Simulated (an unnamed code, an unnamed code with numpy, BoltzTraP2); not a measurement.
# ZnCdS2: band edges, effective masses and transport, part 3 of 3

How do electrons and holes move in ZnCdS2? Find the band edges, their curvature and the transport coefficients against doping.

unnamed code; DFT PBEsol, scalar-relativistic, plane waves, PAW.

So far, gap on the ground-state mesh (eV): step 2 (a first look on a coarse mesh) 1.29; step 3 (relaxation) 1.38; step 4 (tight relaxation) 1.38; step 6 (curvature at the band edges) 1.38.

### 7. Transport from the interpolated bands

The bands are interpolated by star functions and summed on a fine mesh. With rigid bands and one relaxation time τ, the Seebeck coefficient is free of τ and the conductivities scale with it.

This step: DFT PBEsol, scalar-relativistic, plane waves, PAW (unnamed code with numpy post-processing).

This step gave:

```
hole density-of-states mass at 300 K     : 1.47 m_e, all valleys
electron density-of-states mass at 300 K : 0.144 m_e, all valleys; rough where light
gap used                                 : 1.377 eV
```

Rigid bands, constant relaxation time; rows that the mesh does not resolve are left out; y agrees with x. Transport, by row, the first 40 of 41 rows:

| T (K) | doping (cm^-3, + holes) | mu - E_VBM (eV) | S x (uV/K) | S z (uV/K) | sigma/tau x (1/(Ω m s)) | sigma/tau z (1/(Ω m s)) | kappa_e/tau x (W/(m K s)) | kappa_e/tau z (W/(m K s)) | S² sigma/tau x (W/(m K² s)) | S² sigma/tau z (W/(m K² s)) | R_H, B along z (cm³/C) | Lorenz number (1e-8 V²/K²) | conductivity mass (m_e) | minority/majority carriers | mean S with tau ~ 1/DOS (uV/K) |
| --- | --- | --- | --- | --- | --- | --- | --- | --- | --- | --- | --- | --- | --- | --- | --- |
| 300 | -1.00e21 | 2.604 | -8.8 | -7.9 | 5.70e19 | 6.00e19 | 4.24e14 | 4.29e14 | 4.44e9 | 3.77e9 | -0.00559 | 2.45 | 0.486 | 8.10e-46 | 4.9 |
| 300 | -3.00e20 | 2.105 | -13.7 | -18.1 | 2.69e19 | 2.67e19 | 1.96e14 | 1.91e14 | 5.04e9 | 8.72e9 | -0.0204 | 2.41 | 0.315 | 6.40e-37 | -0.6 |
| 300 | -1.00e20 | 1.796 | -25.4 | -26.9 | 1.22e19 | 1.16e19 | 8.69e13 | 8.20e13 | 7.90e9 | 8.39e9 | -0.0619 | 2.37 | 0.235 | 3.00e-31 | -12.1 |
| 300 | 1.00e17 | 0.1578 | 744 | 732.4 | 3.70e15 | 3.42e15 | 2.12e10 | 2.18e10 | 2.05e9 | 1.83e9 | 65.1 | 1.98 | 0.781 | 4.60e-20 | 680.7 |
| 300 | 1.00e18 | 0.0981 | 545.7 | 534.3 | 3.70e16 | 3.41e16 | 2.12e11 | 2.18e11 | 1.10e10 | 9.74e9 | 6.49 | 1.98 | 0.781 | 4.60e-22 | 482.4 |
| 300 | 3.00e18 | 0.0692 | 451.3 | 440.2 | 1.11e17 | 1.02e17 | 6.37e11 | 6.56e11 | 2.26e10 | 1.98e10 | 2.15 | 1.98 | 0.781 | 5.00e-23 | 388.1 |
| 300 | 1.00e19 | 0.0366 | 348.6 | 338.7 | 3.72e17 | 3.38e17 | 2.14e12 | 2.20e12 | 4.52e10 | 3.88e10 | 0.632 | 2 | 0.781 | 4.20e-24 | 285.6 |
| 300 | 3.00e19 | 0.0041 | 257 | 250.4 | 1.12e18 | 9.98e17 | 6.58e12 | 6.71e12 | 7.40e10 | 6.26e10 | 0.2 | 2.04 | 0.783 | 4.00e-25 | 194.7 |
| 300 | 1.00e20 | -0.0402 | 164.9 | 168 | 3.71e18 | 3.18e18 | 2.29e13 | 2.29e13 | 1.01e11 | 8.97e10 | 0.0514 | 2.16 | 0.797 | 2.20e-26 | 105.7 |
| 300 | 3.00e20 | -0.0983 | 101.1 | 116.4 | 1.03e19 | 9.17e18 | 7.05e13 | 6.82e13 | 1.05e11 | 1.24e11 | 0.0135 | 2.34 | 0.851 | 7.70e-28 | 48.8 |
| 300 | 1.00e21 | -0.1957 | 65.1 | 71.6 | 2.94e19 | 3.15e19 | 2.13e14 | 2.14e14 | 1.25e11 | 1.62e11 | 0.00349 | 2.36 | 0.936 | 5.30e-30 | 33.3 |
| 600 | -3.00e20 | 2.099 | -29.1 | -31 | 2.67e19 | 2.63e19 | 3.85e14 | 3.80e14 | 2.26e10 | 2.54e10 | -0.0205 | 2.4 | 0.318 | 1.10e-18 | -1.2 |
| 600 | -1.00e20 | 1.788 | -50.5 | -51.9 | 1.19e19 | 1.14e19 | 1.67e14 | 1.59e14 | 3.04e10 | 3.06e10 | -0.0626 | 2.33 | 0.24 | 1.40e-15 | -21.1 |
| 600 | -3.00e19 | 1.576 | -95.2 | -95.7 | 4.39e18 | 4.12e18 | 5.68e13 | 5.37e13 | 3.98e10 | 3.78e10 | -0.21 | 2.16 | 0.197 | 2.80e-13 | -49.2 |
| 600 | -1.00e19 | 1.458 | -159.6 | -159.4 | 1.61e18 | 1.52e18 | 1.93e13 | 1.82e13 | 4.11e10 | 3.85e10 | -0.631 | 2 | 0.178 | 8.10e-12 | -87.5 |
| 600 | -3.00e18 | 1.371 | -249.2 | -249 | 5.06e17 | 4.76e17 | 5.74e12 | 5.41e12 | 3.14e10 | 2.95e10 | -2.1 | 1.89 | 0.17 | 1.50e-10 | -168.8 |
| 600 | -1.00e18 | 1.306 | -339.4 | -339.1 | 1.71e17 | 1.61e17 | 1.90e12 | 1.79e12 | 1.97e10 | 1.85e10 | -6.31 | 1.85 | 0.168 | 1.50e-9 | -258.1 |
| 600 | -1.00e17 | 1.184 | -535.7 | -535.4 | 1.72e16 | 1.62e16 | 1.90e11 | 1.79e11 | 4.94e9 | 4.65e9 | -63.1 | 1.84 | 0.167 | 1.60e-7 | -454.3 |
| 600 | 1.00e17 | 0.376 | 852.4 | 862.4 | 3.40e15 | 3.16e15 | 4.31e10 | 4.32e10 | 2.47e9 | 2.35e9 | 48.2 | 2.17 | 0.848 | 1.70e-7 | 774.4 |
| 600 | 1.00e18 | 0.2568 | 654.1 | 664.1 | 3.40e16 | 3.16e16 | 4.31e11 | 4.32e11 | 1.45e10 | 1.39e10 | 4.82 | 2.17 | 0.849 | 1.70e-9 | 576.2 |
| 600 | 3.00e18 | 0.1998 | 559.6 | 569.7 | 1.02e17 | 9.48e16 | 1.29e12 | 1.29e12 | 3.19e10 | 3.08e10 | 1.6 | 2.17 | 0.849 | 1.80e-10 | 481.7 |
| 600 | 1.00e19 | 0.1368 | 456.5 | 466.8 | 3.39e17 | 3.16e17 | 4.32e12 | 4.31e12 | 7.07e10 | 6.88e10 | 0.478 | 2.17 | 0.85 | 1.60e-11 | 378.7 |
| 600 | 3.00e19 | 0.0778 | 363.6 | 374.5 | 1.01e18 | 9.44e17 | 1.30e13 | 1.29e13 | 1.34e11 | 1.32e11 | 0.157 | 2.18 | 0.853 | 1.70e-12 | 286.2 |
| 600 | 1.00e20 | 0.0082 | 265.9 | 278.2 | 3.33e18 | 3.12e18 | 4.34e13 | 4.23e13 | 2.35e11 | 2.42e11 | 0.0445 | 2.2 | 0.864 | 1.40e-13 | 189.9 |
| 600 | 3.00e20 | -0.0669 | 187.1 | 199.7 | 9.58e18 | 9.27e18 | 1.29e14 | 1.23e14 | 3.36e11 | 3.70e11 | 0.0134 | 2.23 | 0.892 | 1.10e-14 | 115.6 |
| 600 | 1.00e21 | -0.1789 | 121.7 | 124.2 | 2.94e19 | 3.07e19 | 4.07e14 | 3.87e14 | 4.36e11 | 4.74e11 | 0.0037 | 2.23 | 0.944 | 3.60e-16 | 67.2 |
| 900 | -3.00e20 | 2.088 | -43.7 | -46.4 | 2.63e19 | 2.60e19 | 5.57e14 | 5.52e14 | 5.04e10 | 5.59e10 | -0.0207 | 2.35 | 0.323 | 2.10e-12 | -4.1 |
| 900 | -1.00e20 | 1.773 | -75.1 | -77.2 | 1.16e19 | 1.11e19 | 2.33e14 | 2.25e14 | 6.55e10 | 6.61e10 | -0.0631 | 2.23 | 0.246 | 3.60e-10 | -32.2 |
| 900 | -3.00e19 | 1.552 | -134.4 | -135.4 | 4.18e18 | 3.94e18 | 7.66e13 | 7.33e13 | 7.55e10 | 7.23e10 | -0.212 | 2.05 | 0.206 | 2.10e-8 | -75.5 |
| 900 | -1.00e19 | 1.419 | -209.4 | -209.9 | 1.51e18 | 1.42e18 | 2.60e13 | 2.48e13 | 6.61e10 | 6.25e10 | -0.637 | 1.92 | 0.191 | 3.50e-7 | -134.9 |
| 900 | -3.00e18 | 1.306 | -304.8 | -305.1 | 4.68e17 | 4.40e17 | 7.82e12 | 7.44e12 | 4.34e10 | 4.10e10 | -2.12 | 1.86 | 0.184 | 5.00e-6 | -224.4 |
| 900 | -1.00e18 | 1.215 | -396.9 | -397.2 | 1.57e17 | 1.48e17 | 2.61e12 | 2.48e12 | 2.48e10 | 2.34e10 | -6.37 | 1.85 | 0.183 | 4.80e-5 | -315.1 |
| 900 | -1.00e17 | 1.034 | -591.8 | -592 | 1.59e16 | 1.50e16 | 3.17e11 | 3.03e11 | 5.57e9 | 5.25e9 | -63.3 | 2.22 | 0.182 | 0.0049 | -511.3 |
| 900 | 1.00e17 | 0.622 | 876.8 | 884.8 | 3.24e15 | 3.15e15 | 3.31e11 | 3.12e11 | 2.49e9 | 2.46e9 | 32.8 | 11.2 | 0.882 | 0.0049 | -108 |
| 900 | 1.00e18 | 0.4437 | 726.2 | 732.9 | 3.15e16 | 3.06e16 | 6.36e11 | 5.80e11 | 1.66e10 | 1.64e10 | 4.24 | 2.2 | 0.904 | 5.00e-5 | 623.6 |
| 900 | 3.00e18 | 0.3584 | 632.1 | 638.7 | 9.44e16 | 9.18e16 | 1.83e12 | 1.67e12 | 3.77e10 | 3.74e10 | 1.42 | 2.11 | 0.904 | 5.50e-6 | 545.8 |
| 900 | 1.00e19 | 0.2645 | 528.7 | 535.4 | 3.14e17 | 3.06e17 | 6.08e12 | 5.53e12 | 8.79e10 | 8.76e10 | 0.424 | 2.1 | 0.905 | 4.90e-7 | 444.4 |
| 900 | 3.00e19 | 0.1779 | 435 | 441.6 | 9.41e17 | 9.16e17 | 1.82e13 | 1.65e13 | 1.78e11 | 1.79e11 | 0.14 | 2.1 | 0.906 | 5.40e-8 | 351.3 |
| 900 | 1.00e20 | 0.0796 | 334.6 | 340.7 | 3.11e18 | 3.04e18 | 6.04e13 | 5.46e13 | 3.48e11 | 3.53e11 | 0.0413 | 2.1 | 0.912 | 4.60e-9 | 252.2 |
| 900 | 3.00e20 | -0.0186 | 248.6 | 252.9 | 9.14e18 | 9.07e18 | 1.79e14 | 1.60e14 | 5.65e11 | 5.80e11 | 0.0132 | 2.1 | 0.928 | 4.30e-10 | 170 |

Mean of the diagonal. The Seebeck coefficient by p-type doping:

| p-type doping (cm^-3) | 300 K (μV/K) | 600 K (μV/K) | 900 K (μV/K) |
| --- | --- | --- | --- |
| 1.0e17 | 740 | 856 | 880 |
| 1.0e18 | 542 | 657 | 728 |
| 3.0e18 | 448 | 563 | 634 |
| 1.0e19 | 345 | 460 | 531 |
| 3.0e19 | 255 | 367 | 437 |
| 1.0e20 | 166 | 270 | 337 |
| 3.0e20 | 106 | 191 | 250 |
| 1.0e21 | 67.3 | 122 | 166 |

The density of states has structure finer than the step of the table below, so its rows give means over 0.2 eV, whole bins alone (the curve runs from -1.5 to 2.86 eV). Peaks (eV: height): -0.98: 3.53, -0.66: 4.12.

Table of density of states by energy, zero at the valence-band maximum; means over each step:

```
energy (eV)  density of states (states/eV/cell)
       -1.4                                3.65
       -1.2                                3.24
       -1.0                                3.07
       -0.8                                2.71
       -0.6                                2.93
       -0.4                                1.57
       -0.2                               0.854
        0.0                               0.114
        0.2                                   0
        0.4                                   0
        0.6                                   0
        0.8                                   0
        1.0                                   0
        1.2                                   0
        1.4                             0.00525
        1.6                              0.0215
        1.8                              0.0387
        2.0                              0.0625
        2.2                              0.0915
        2.4                               0.129
        2.6                               0.181
```

Settings: bands on 14×14×10 points, 1389 star functions (5 a point), sums on 81×81×55; no shift of the gap.

The thermal density-of-states mass of electrons, 0.14 mₑ, agrees with 0.14 mₑ from the curvature and the valley count.

### 8. The same bands in BoltzTraP2

A public code on the same bands checks the own sums.

This step: DFT PBEsol, scalar-relativistic, plane waves, PAW; rigid bands, constant relaxation time (BoltzTraP2 26.3.1).

Run with:

```console
$ btp2 -vv -n 2 interpolate -m 5 -e -0.2 -E 0.2 boltztrap.boltztrap
$ btp2 -vv -n 2 integrate interpolation.bt2 200:900:200
```

Numbers of over 12 decimals in the logs are rounded to 6 here.

What it wrote:

```text
[... loader messages cut ...]
INFO    │ successfully loaded a VASP calculation
INFO    │ Fermi energy: 0.269218
INFO    │ Number of independent second-order linear response tensors: 2
INFO    │ Nvalence (before BANDANA) = 44.0
INFO    │ BANDANA output
INFO    │ 16 0.054018 0.147523 True
INFO    │ 17 0.064890 0.176354 True
INFO    │ 18 0.134136 0.202219 True
INFO    │ 19 0.141440 0.237403 True
INFO    │ 20 0.147074 0.243924 True
INFO    │ 21 0.152476 0.243924 True
INFO    │ 22 0.294511 0.441018 True
INFO    │ 23 0.354859 0.441018 True
INFO    │ 24 0.382504 0.478026 True
INFO    │ 25 0.404294 0.496197 True
INFO    │ Nvalence (after BANDANA chops off low and high lying bands) = 12.0
INFO    │ there are 216 irreducible k points in the input
INFO    │ 1080 irreducible k points have been requested
INFO    │ 16 unique rotations
INFO    │ 17280 total k points in the sphere
INFO    │ 1311 irreducible k points have been generated
INFO    │ the interpolation took 0.154 s
INFO    │ about to save the results to <dir>
INFO    │ saving the results took 0.0584 s
INFO    │ successfully loaded a BT2 calculation
INFO    │ Fermi energy: 0.269218
INFO    │ sucessfully loaded interpolation.bt2
INFO    │ rebuilding the bands took 0.278 s
INFO    │ computing the DOS took 0.174 s
INFO    │ smoothing the DOS took 0.000888 s
INFO    │ Temperatures: [200. 400. 600. 800.]
INFO    │ Fermi level from DFT: 0.269218
INFO    │ Refined Fermi level: 0.269091
INFO    │ Intrinsic chemical potential for each T: [0.26909078 0.26909078 0.26909078 0.26909078]
INFO    │ Chemical potentials: [0.07758801 0.07790454 0.07822107 ... 0.4723053  0.47262183 0.47293837]
INFO    │ computing the FD moments took 0.653 s
INFO    │ trace output file: interpolation.trace
INFO    │ conductivity/seebeck output file: interpolation.condtens
INFO    │ Hall coefficient output file: interpolation.halltens
INFO    │ JSON output file: interpolation.btj
```

It took 5.2 s on 2 threads of Arm Neoverse V2, shared host; peak memory 0.52 GiB.

Resolved: 1.6 or more steps of the interpolation mesh to the thermal or Fermi wavevector, and some 400 points in the thermal shell; interpolated between the rows of .condtens and .halltens to the stated doping; y agrees with x. Transport, by row, the first 40 of 48 rows:

```csv
T (K),"doping (cm^-3, + holes)",mu - E_VBM (eV),S x (uV/K),S z (uV/K),sigma/tau x (1/(Ω m s)),sigma/tau z (1/(Ω m s)),kappa_e/tau x (W/(m K s)),kappa_e/tau z (W/(m K s)),"R_H xyz, B along z (cm³/C)",resolved by the mesh
200,-1.00e21,2.602,14.1,9.2,7.12e19,6.03e19,2.43e14,2.75e14,-0.00478,no
200,-3.00e20,2.103,18.2,26.8,2.22e19,2.18e19,1.37e14,1.30e14,-0.0229,no
200,-1.00e20,1.794,6.4,-2.1,1.28e19,1.32e19,5.77e13,5.53e13,-0.0621,no
200,-3.00e19,1.595,-43.7,-45.2,6.35e18,6.26e18,1.71e13,1.57e13,-0.151,no
200,-1.00e19,1.484,-32.2,-31.7,1.77e18,1.65e18,6.75e12,6.38e12,-0.615,no
200,-1.00e18,1.39,-229.3,-228.2,1.83e17,1.74e17,4.74e11,4.43e11,-6.54,no
200,1.00e18,0.0545,512.9,470.1,3.35e16,3.70e16,1.23e11,1.32e11,6.1,no
200,1.00e19,0.0122,315.5,273.5,3.48e17,3.68e17,1.24e12,1.38e12,0.627,no
200,3.00e19,-0.0123,220.6,185.8,1.13e18,1.07e18,3.87e12,4.38e12,0.215,no
200,1.00e20,-0.05,114.3,115.9,4.14e18,3.20e18,1.53e13,1.55e13,0.0586,no
200,3.00e20,-0.1047,67.6,74.5,1.01e19,8.90e18,5.18e13,4.77e13,0.0123,no
200,1.00e21,-0.1988,43.2,55.6,2.96e19,3.06e19,1.44e14,1.58e14,0.00333,no
400,-1.00e21,2.601,-5.5,1.7,6.07e19,5.88e19,5.12e14,5.77e14,-0.00543,yes
400,-3.00e20,2.102,-15.2,-6.3,2.54e19,2.46e19,2.76e14,2.72e14,-0.0213,no
400,-1.00e20,1.793,-25.5,-28.8,1.24e19,1.22e19,1.15e14,1.03e14,-0.0619,no
400,-3.00e19,1.587,-65,-63.3,4.91e18,4.72e18,3.52e13,3.27e13,-0.192,no
400,-1.00e19,1.477,-112.7,-114.5,1.63e18,1.54e18,1.52e13,1.44e13,-0.647,no
400,-1.00e18,1.355,-290.4,-290,1.77e17,1.67e17,1.20e12,1.14e12,-6.42,no
400,1.00e18,0.1463,589.8,586.2,3.62e16,3.31e16,2.75e11,3.05e11,5.45,yes
400,1.00e19,0.0654,391.9,390,3.64e17,3.29e17,2.78e12,3.07e12,0.543,yes
400,3.00e19,0.0243,298.4,300.3,1.10e18,9.76e17,8.54e12,9.24e12,0.178,yes
400,1.00e20,-0.0277,201.2,212.4,3.61e18,3.16e18,3.01e13,3.07e13,0.05,yes
400,3.00e20,-0.0903,133.2,149.7,9.98e18,9.26e18,9.25e13,8.90e13,0.0135,no
400,1.00e21,-0.1915,84.7,90.8,2.96e19,3.15e19,2.81e14,2.75e14,0.00356,yes
600,-1.00e21,2.597,-16.7,-11.5,5.79e19,5.88e19,8.22e14,8.74e14,-0.00556,yes
600,-3.00e20,2.099,-28.1,-24.7,2.62e19,2.56e19,3.94e14,4.00e14,-0.0208,no
600,-1.00e20,1.787,-48.6,-49,1.21e19,1.16e19,1.64e14,1.53e14,-0.0621,no
600,-3.00e19,1.576,-94,-92.9,4.49e18,4.27e18,5.48e13,5.18e13,-0.206,no
600,-1.00e19,1.459,-160.7,-161.6,1.60e18,1.52e18,1.97e13,1.86e13,-0.635,no
600,-1.00e18,1.306,-341.4,-341.8,1.69e17,1.60e17,1.85e12,1.76e12,-6.39,no
600,1.00e18,0.2564,654.3,664,3.41e16,3.18e16,4.27e11,4.33e11,4.78,yes
600,1.00e19,0.1363,456.7,466.8,3.41e17,3.17e17,4.30e12,4.34e12,0.475,yes
600,3.00e19,0.0774,363.6,374.6,1.02e18,9.48e17,1.30e13,1.30e13,0.157,yes
600,1.00e20,0.0078,265.6,278.5,3.34e18,3.13e18,4.36e13,4.25e13,0.045,yes
600,3.00e20,-0.0673,187.3,200.1,9.60e18,9.31e18,1.30e14,1.23e14,0.0135,yes
600,1.00e21,-0.179,121.6,124,2.95e19,3.09e19,4.06e14,3.87e14,0.00368,yes
800,-1.00e21,2.59,-25.5,-23.3,5.71e19,5.87e19,1.14e15,1.18e15,-0.0056,yes
800,-3.00e20,2.092,-38.4,-39.3,2.63e19,2.58e19,5.07e14,5.10e14,-0.0207,no
800,-1.00e20,1.778,-66.6,-67.5,1.18e19,1.13e19,2.10e14,2.02e14,-0.0627,no
800,-3.00e19,1.562,-121.7,-121.4,4.28e18,4.07e18,6.99e13,6.67e13,-0.21,no
```

Where its mesh resolves the carriers it lies within 1 µV/K of the own sums, in the mean over directions.

### 9. Transport again, with the gap or the interpolation changed

Another number of star functions tests whether the interpolation has settled.

This step: DFT PBEsol, scalar-relativistic, plane waves, PAW (unnamed code with numpy post-processing).

Numbers from this step:

| Property | Result |
| --- | --- |
| hole density-of-states mass at 300 K | 1.48 m_e, all valleys |
| electron density-of-states mass at 300 K | 0.148 m_e, all valleys; rough where light |

Mean of the diagonal. The Seebeck coefficient by n-type doping:

```
n-type doping (cm^-3)  300 K (μV/K)  600 K (μV/K)  900 K (μV/K)
               1.0e17             -             -          -592
               1.0e18             -             -          -397
               3.0e18             -             -          -305
               1.0e19             -             -          -209
               3.0e19             -             -             -
               1.0e20             -             -         -75.1
               3.0e20             -         -30.4         -44.9
               1.0e21          -4.3             -             -
```

Mean of the diagonal. The Seebeck coefficient by p-type doping:

| p-type doping (cm^-3) | 300 K (μV/K) | 600 K (μV/K) | 900 K (μV/K) |
| --- | --- | --- | --- |
| 1.0e17 | 743 | 855 | 878 |
| 1.0e18 | 545 | 656 | 727 |
| 3.0e18 | 450 | 562 | 633 |
| 1.0e19 | 347 | 459 | 530 |
| 3.0e19 | 255 | 366 | 436 |
| 1.0e20 | - | 269 | 336 |
| 3.0e20 | 104 | 190 | 249 |
| 1.0e21 | 66.8 | 122 | 166 |

Settings: bands on 14×14×10 points, 313 star functions (1 a point), sums on 48×48×33; no shift of the gap.

For p-type 1e18 cm⁻³ at 900 K the Seebeck coefficient goes from 728 to 727 µV/K.

### 10. What came out

- gap: 1.377 eV, direct
- valence-band maximum: Γ
- conduction-band minimum: Γ
- electron masses (mₑ): 0.136, 0.136, 0.149
- hole masses along [100], from the top branch down (mₑ): 3.48, 0.126
- hole masses along [001], from the top branch down (mₑ): 0.718, 0.718
- Seebeck coefficient at 300 K, p-type 1e19 cm⁻³ (x, y, z): 349, 349, 339 µV/K

In words: ZnCdS2 has a direct gap of 1.38 eV at this level, from Γ to Γ, with conductivity masses of 0.14 mₑ (from the curvature) for electrons and 0.78 mₑ (thermal average) for holes. The conduction valley is nearly isotropic. The valence top is 2-fold degenerate, so holes have several branches whose masses depend on direction. At 1e20 cm⁻³ and 300 K the power factor over τ is larger for holes, by a factor of 12; equal relaxation times are assumed, which favours heavy bands. BoltzTraP2 and the finer own interpolation differ by 0 µV/K in the median over 6 shared points, 0 at most. In a two-band k·p picture mₑ/m* = 1 + E_P/E_g, which gives a Kane energy of 8 eV: the mass scales with the gap, so a level that opens the gap makes the electrons heavier. Between 1e17 and 1e18 cm⁻³ the Seebeck coefficient of holes falls by 198 µV/K, the (k/e) ln 10 = 198 µV/K a decade of a non-degenerate gas. Semilocal functionals usually give gaps that are too small, and light masses that are too light along with them. Spin–orbit coupling is left out, which can shift and split bands of the heavier elements.

[Launcher and loader lines and one remark on files are left out of these logs.]

[Logs are printed without paths, hosts, clocks, repeated set-up lines and the standing remarks that a program may print on its own settings, such as how far it seeks lower states.]

[Hosts, paths, dates, database ids (printed as entryN), source tags and the programs' standing remarks are cut or masked in the printed files.]
